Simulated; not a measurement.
# N_i (6-fold void) (+1) in a 72-atom cell of GaN (P6_3mc), part 2 of 2

Aim: the structure, spin and electronic states of N_i (6-fold void) in GaN (P6_3mc) with charge +1. The model is a cell of 72 host atoms with 1 N put in.

Plane-wave PAW DFT, r2SCAN and HSE06; relaxation and single points of a defect supercell at fixed charge in a uniform background.

So far. Step 2 (Relaxing the atoms, r2SCAN): Among the atoms that came to bonding distance: N68–N73 1.26 Å (from 1.87).

**3. Levels and charges at this geometry**

Level of this step: plane-wave PAW DFT, r2SCAN; single point of a supercell at fixed charge in a uniform background; PAW set soft_1.

Defect states can disperse in a cell of this size, so the energy is taken again at a 2×2×2 shifted mesh, on the relaxed structure. This run also reports how far each state near the gap is spread.

The sampling is now a 2×2×2 shifted mesh.

The input, qp1.semi/input.yaml:

```yaml
crystal:
  checkpoint: "../qp1.relax.run"
  host: checkpoint
total_charge: 1
basis:
  ecutwfc: 500
  xc_grid: 2
hamiltonian:
  xc: r2scan
  pseudopotentials: { kind: paw, paw: { folder: soft_1 } }
kpoints:
  mp_grid: { grid: [2, 2, 2], shift: [0.5, 0.5, 0.5] }
scf:
  occupations: { method: fixed }
  max_iter: 100
output:
  forces: true
  charged_corrections:
    epsilon: [5.83, 5.83, 6.02]
    static_epsilon: [10.1, 10.1, 11.19]
    defect_position: [0.72109, 0.775513, 0.34375]
  eigenvalues: true
  eigenstates: { localisation: true }
checkpoint:
  read: "../qp1.relax.run"
  write: "../qp1.semi.run"
  compress: false
  write_wavefunctions: false
  write_every: 100000
```

Run with:

```console
$ dft run input.yaml --threads 32 --pin off --max-ram 84787MiB --backend cuda --events-out ev --progress --plain --runs-dir out --max-vram 78GiB
```

Numbers of over 12 decimals in the logs are rounded to 6 here.

What it wrote:

```text
[...]
crystal.checkpoint: the structure is that of <dir>, a `relax` run, at its step 20: its result, under r2scan at a charge of 1 e; 73 atoms read, 0 with a starting moment; crystal.structure_sha256 for this input is
[...]
device memory: the entry about to start is reckoned to put 14.7 GiB on a device that reports 175.2 GiB free (of which the cap on the GPU budget leaves the run 78.0 GiB)
GPU FFT provider: cuFFT
GPU libraries: cuBLAS 13.8.1, cuFFT 12.4.0, cuSOLVER 12.3.2
GPU matrix products: emulated (plane waves: as basis.precision tells), large ones in fixed point in workspaces of 1.00 GiB
Crystal: 73 atoms, lattice volume = 818.845 Å³
Basis set: ecut = 500 eV, 20899 PW (Γ), exchange–correlation on 144×144×160 points (8 copies of the dense FFT grid, shifted against one another)
Bands: 399, of which v1, the nominal top of the filled ones, is band 326 counted from 1 (325 counted from 0)
Symmetry: 1 space group operations
[...]
k-points: 4 of 8 (time reversal used)
[...]
GPU buffer pool allocated for 414720 grid points (all kernels)
GPU transforms: local potential: pruned to the plane-wave sphere, on 72×72×75; band sums: pruned to the plane-wave sphere, on 72×72×80
[...]
SCF iter   9: F=-150740.519058 eV  HF=-150740.519058 eV  |Δ(HF+E_count)|=   2.45e-8  Δρ=1.28e-6  dr2=9.05e-9  dr2_τ=7.47e-10  Hψ=8134
SCF 1 converged in 9 iterations: F = -150740.519058 eV  dr2 = 9.05e-9
[...]
SCF converged after 9 iterations
Free energy (F): -150740.519058 eV
[...]
Internal energy: -150740.519058 eV  (E = F + TS)
E sigma→0 (E₀):  -150740.519058 eV
Fermi energy:    10.441572 eV
[...]
--- Forces (eV/Å), atoms counted from 1 ---
  atom   1  Ga    -0.05019657     0.03829332    -0.01661872
  atom   2  Ga     0.01549435     0.00436090    -0.00838598
  [... 4 atoms left out ...]
  [... 67 more lines of this table ...]
  max |Σ_I F_I| component: 1.69e-3 eV/Å
[...]
F Makov-Payne    = n/a  (the rows are of the electrons' constant alone; dft place-levels tells what screens the charge)
[...]
--- Band table (eV) ---
[...]
```

Elapsed: 3.7 s, on 1 × NVIDIA GB200 with 32 threads of Arm Neoverse V2, shared host; peak memory 1.7 GiB.

Reading the cycles: dr2 is the Hartree energy of the density residual (eV), the measure of convergence; HF is the Harris–Foulkes estimate of the energy, which meets the free energy F at convergence.

Under r2SCAN at a 2×2×2 shifted mesh the largest force component on this structure is 0.22 eV/Å, so it isn't at rest in these settings.

From eigenstates.tsv, first k-point; energies on the run's zero. The participation number counts the atoms that a state is spread over, of 73; bands count from 0.

```
spin  band  energy (eV)  occupation  participation  largest share on  share
both   320        8.918        2.00           41.1               N48   0.05
both   321        8.968        2.00           44.0               N64   0.05
both   322        8.997        2.00           40.5               N23   0.04
both   323        9.205        2.00           44.6               N15   0.04
both   324        9.248        2.00           43.3               N16   0.04
both   325       10.440        2.00            4.6               N68   0.34
both   326       10.797        0.00            4.3               N73   0.33
both   327       13.421        0.00           68.2               N12   0.02
both   328       14.145        0.00           51.8              Ga41   0.05
both   329       14.197        0.00           58.2              Ga65   0.04
both   330       14.362        0.00           60.4              Ga49   0.04
```

Under r2SCAN at the first k-point of a 2×2×2 shifted mesh, the highest filled state is spread over 5 of 73 atoms, and the lowest empty one, 0.36 eV above it, is spread over 4 of 73 atoms.

**4. Geometry, HSE06**

A change of functional changes the forces, most of all where a carrier localises, so the structure is relaxed again under HSE06.

The sampling is now one point at (¼, ¼, ¼).

The input, qp1.hrelax/input.yaml:

```yaml
crystal:
  checkpoint: "../qp1.relax.run"
  host: checkpoint
total_charge: 1
basis:
  ecutwfc: 420
  xc_grid: 2
hamiltonian:
  xc: hse06
  pseudopotentials: { kind: paw, paw: { folder: soft_1 } }
kpoints:
  mp_grid: { grid: [1, 1, 1], shift: [0.25, 0.25, 0.25] }
scf:
  occupations: { method: fixed }
  max_iter: 100
output:
  forces: true
  charged_corrections:
    epsilon: [5.83, 5.83, 6.02]
    static_epsilon: [10.1, 10.1, 11.19]
    defect_position: [0.72109, 0.775513, 0.34375]
relax:
  f_tol: 0.03
  max_steps: 40
  escape_saddle: false
checkpoint:
  write: "../qp1.hrelax.run"
  compress: false
  write_wavefunctions: true
  write_every: 100000
```

What it wrote:

```text
[...]
Warning: kpoints.mp_grid.shift: disabling space-group detection — at a shift other than 0 and half a step a hybrid functional's run that is held to the crystal's symmetry can end above its lowest state, and by default nothing tells of it, so the full k-mesh [...]
[...]
exact exchange: scf.exx.singularity resolves to wigner_seitz, which cuts the screened interaction at the faces of the exchange supercell's Wigner-Seitz cell, so that each pair interacts once, at the shortest of its separations (the periodic images that this [...]
[...]
davidson cushion auto → on  (no smearing: the cushion is to keep the highest requested band from converging to the state above it; pin scf.eigensolver.cushion to override)
[...]
Crystal: 73 atoms, lattice volume = 818.845 Å³
Basis set: ecut = 420 eV, 15995 PW (Γ), exchange–correlation on 128×128×144 points (8 copies of the dense FFT grid, shifted against one another)
[...]
Free energy (F): -150453.785121 eV
[...]
Internal energy: -150453.785121 eV  (E = F + TS)
E sigma→0 (E₀):  -150453.785121 eV
Fermi energy:    9.835441 eV
[...]
--- Forces (eV/Å), atoms counted from 1 ---
  atom   1  Ga     0.00248064    -0.00465257    -0.00309234
  atom   2  Ga     0.00041657    -0.00412663    -0.00075351
  [... 4 atoms left out ...]
  [... 67 more lines of this table ...]
  max |Σ_I F_I| component: 2.10e-4 eV/Å
[...]
--- Band table (eV) ---
[...]
guard bands above this table: 37 of the run's 399 bands. The solve was not asked for them (output.publish_guard_bands: true or output.eigenvalues: true publishes all)
--- Relaxed structure (4 steps of the walk, 4 accepted, 0 SCFs on fresh bases) ---
  F+E_penalty+E_count = -150453.78512141 eV   max|allowed force component| = 1.430e-2 eV/Å
  atoms:
    - { symbol: Ga, position: [0.216108, 0.106492, 0.252236] }
    - { symbol: Ga, position: [0.108848, 0.220128, 0.500971] }
    [... 4 atoms left out ...]
  [... 67 more lines of this table ...]
```

Elapsed: 33 s, on 1 × NVIDIA GB200 with 32 threads; peak memory 2.5 GiB; 1.9 min of CPU time.

Step by step:

```
step  energy less that of the first step (eV)  largest force component (eV/Å)
   1                                   0.0000                          0.7944
   2                                  -0.0096                          0.3200
   3                                  -0.0125                          0.0143
   4                                  -0.0125                          0.0143
```

The atoms that moved most (Å):

```
atom      dx      dy      dz  length
Ga70  -0.002  -0.005  -0.014   0.015
 N73  -0.002   0.008  -0.006   0.010
 N68  -0.006  -0.006   0.001   0.009
Ga41  -0.008  -0.003   0.002   0.009
Ga49   0.000   0.005   0.004   0.007
 Ga9   0.003  -0.003  -0.003   0.006
  N4  -0.004  -0.003   0.002   0.005
Ga65   0.005   0.001   0.002   0.005
```

The largest force component ends at 0.0143 eV/Å, within the tolerance of 0.03 eV/Å. The energy fell by 0.01 eV.

Neighbours of N73 at the end:

```
atom  distance (Å)
 N68         1.247
Ga65         1.930
Ga41         1.944
Ga49         2.639
Ga70         2.714
 N36         2.788
 N67         2.796
 N60         2.880
Ga66         2.893
```

**5. Levels and charges at this geometry**

This run also reports how far each state near the gap is spread.

The input, qp1.hyb/input.yaml:

```yaml
crystal:
  checkpoint: "../qp1.hrelax.run"
  host: checkpoint
total_charge: 1
basis:
  ecutwfc: 420
  xc_grid: 2
hamiltonian:
  xc: hse06
  pseudopotentials: { kind: paw, paw: { folder: soft_1 } }
kpoints:
  mp_grid: { grid: [1, 1, 1], shift: [0.25, 0.25, 0.25] }
scf:
  occupations: { method: fixed }
  max_iter: 100
output:
  forces: true
  charged_corrections:
    epsilon: [5.83, 5.83, 6.02]
    static_epsilon: [10.1, 10.1, 11.19]
    defect_position: [0.72109, 0.775513, 0.34375]
  eigenvalues: true
  eigenstates: { localisation: true }
checkpoint:
  read: "../qp1.hrelax.run"
  write: "../qp1.hyb.run"
  compress: false
  write_wavefunctions: false
  write_every: 100000
```

What it wrote:

```text
[...]
GPU FFT provider: cuFFT
GPU libraries: cuBLAS 13.8.1, cuFFT 12.4.0, cuSOLVER 12.3.2
[...]
Crystal: 73 atoms, lattice volume = 818.845 Å³
Basis set: ecut = 420 eV, 15995 PW (Γ), exchange–correlation on 128×128×144 points (8 copies of the dense FFT grid, shifted against one another)
Bands: 399, of which v1, the nominal top of the filled ones, is band 326 counted from 1 (325 counted from 0)
Symmetry: 1 space group operations
k-points: 1
[...]
Stability of the state it starts from, as read at its close in the unpolarized treatment: not read, because the functional holds exact exchange (a hybrid, or Hartree-Fock), whose exchange loop this test does not read (fock_operator)
[...]
GPU buffer pool allocated for 294912 grid points (all kernels)
GPU transforms: local potential and band sums: pruned to the plane-wave sphere, on 64×64×72
[...]
Exchange kernel: α = 0.2500, screened, ω = 0.2079 Å⁻¹, Wigner–Seitz truncation, v(0) = 874.4011 eV·Å³, q-mesh 1×1×1, nearest image of the exchange supercell L = 9.55 Å, pair-density grid 45×45×48, without the augmentation charges, whose exchange is taken in [...]
Frozen-core exchange: fock
[...]
SCF iter   2: F=-150453.785121 eV  HF=-150453.785121 eV  |Δ(HF+E_count)|=  5.82e-11  Δρ=2.44e-7  dr2=1.09e-9 sched 1.00e-12)  Hψ=895
SCF 1 converged in 2 iterations: F = -150453.785121 eV  dr2 = 1.09e-9
  Residual-converged pass: ⟨swp⟩=2.0  Hψ=576  notcnv=0  max |occ|·‖R‖ = 4.9e-6 eV (tolerance 6.7e-6 eV)  dr2=1.14e-9  dr2_onsite=2.68e-11  max |Δocc| = 0.0e0
[...]
hybrid outer 1: dexx = +1.519e-10 eV, tail = 2.31e-9 eV
[...]
SCF 2 converged in 3 iterations: F = -150453.785121 eV  dr2 = 1.22e-11
[...]
Free energy (F): -150453.785121 eV
[...]
Internal energy: -150453.785121 eV  (E = F + TS)
E sigma→0 (E₀):  -150453.785121 eV
Fermi energy:    9.835448 eV
[...]
--- Forces (eV/Å), atoms counted from 1 ---
  atom   1  Ga     0.00247925    -0.00464850    -0.00309244
  atom   2  Ga     0.00041697    -0.00412617    -0.00075351
  [... 4 atoms left out ...]
  [... 67 more lines of this table ...]
  max |Σ_I F_I| component: 2.16e-4 eV/Å
[...]
--- Band table (eV) ---
[...]
```

It took 6.8 s on 1 × NVIDIA GB200 with 32 threads; peak memory 2.5 GiB.

Under HSE06 at one point at (¼, ¼, ¼), the highest filled state is spread over 5 of 73 atoms, and the lowest empty one, 1.54 eV above it, is spread over 4 of 73 atoms.

From the caveats of place-levels on the HSE06 run of this state at one point at (¼, ¼, ¼), each cut to its opening words:

- charge +1: how wide its charge is, is not read beside other atoms or cores, and a band state would take no correction

**6. Outcome**

| Item | Value |
| --- | --- |
| charge | +1 |
| total moment | none, the run has no spin polarisation |
| energy over the lowest state of this charge, uncorrected | 0.72 eV |
| energy gained in the first finished relaxation of this state as set up | 6.10 eV, from the start as set up |
| largest displacement from the places given at the start (HSE06) | 1.32 Å, counted against the far atoms |
| neighbours of N73 (HSE06) | N 1.25, Ga 1.93, Ga 1.94, Ga 2.64, Ga 2.71, N 2.79, N 2.80 Å |
| correction by place-levels, image charge and alignment (HSE06) | 0.31 eV |
| highest filled state at the first k-point (r2SCAN, 2×2×2 shifted mesh) | spread over 5 of 73 atoms |
| lowest empty state at the first k-point (r2SCAN, 2×2×2 shifted mesh) | 0.36 eV above it, spread over 4 of 73 atoms |
| highest filled state at the first k-point (HSE06, one point at (¼, ¼, ¼)) | spread over 5 of 73 atoms |
| lowest empty state at the first k-point (HSE06, one point at (¼, ¼, ¼)) | 1.54 eV above it, spread over 4 of 73 atoms |

What this shows: At charge +1 the cell relaxes by 6.10 eV from its start (a figure that depends in part on that start) in its first finished relaxation; after the last one (HSE06) atoms stand up to 1.32 Å from the places given at the start; at the first k-point (r2SCAN, 2×2×2 shifted mesh) the highest filled state is spread over 5 of 73 atoms and the lowest empty one lies 0.36 eV above it. place-levels (HSE06) holds charge +1 at 2 μB (lowest) and 0 μB (0.71 eV over the lowest), and puts (+1/0) at 2.04 eV above the valence top, with a gap of 3.20 eV. Another run of this charge, with another spin or start, lies 0.72 eV lower under HSE06 at one point at (¼, ¼, ¼), so this is not the ground state. The energy fell by 6.100 eV from the randomly displaced start; against the sites as typed, N73 ends farthest off, by 1.30 Å, once the mean shift is taken out. N73 ends 1.30 Å from where it was put, so the defect's name tells the start alone. Under r2SCAN at a 2×2×2 shifted mesh the largest force component on this structure is 0.22 eV/Å, so it isn't at rest in these settings. Under HSE06, first to last step the energy falls by 0.012 eV; the largest move, 0.015 Å, is that of Ga70. Limits (HSE06 results): one k-point off the zone centre stands for the whole zone.

[Logs are printed without paths, hosts, clocks, repeated set-up lines and the standing remarks that a program may print on its own settings, such as how far it seeks lower states.]

[Hosts, paths, dates, database ids (printed as entryN), source tags and the programs' standing remarks are cut or masked in the printed files.]

[A defect's name tells the site on which it was built; relaxed atoms can leave that site.]

[For some hosts the program warned that the k-mesh of the response run may be too coarse for force constants and the static dielectric constant; such warnings are not shown here.]
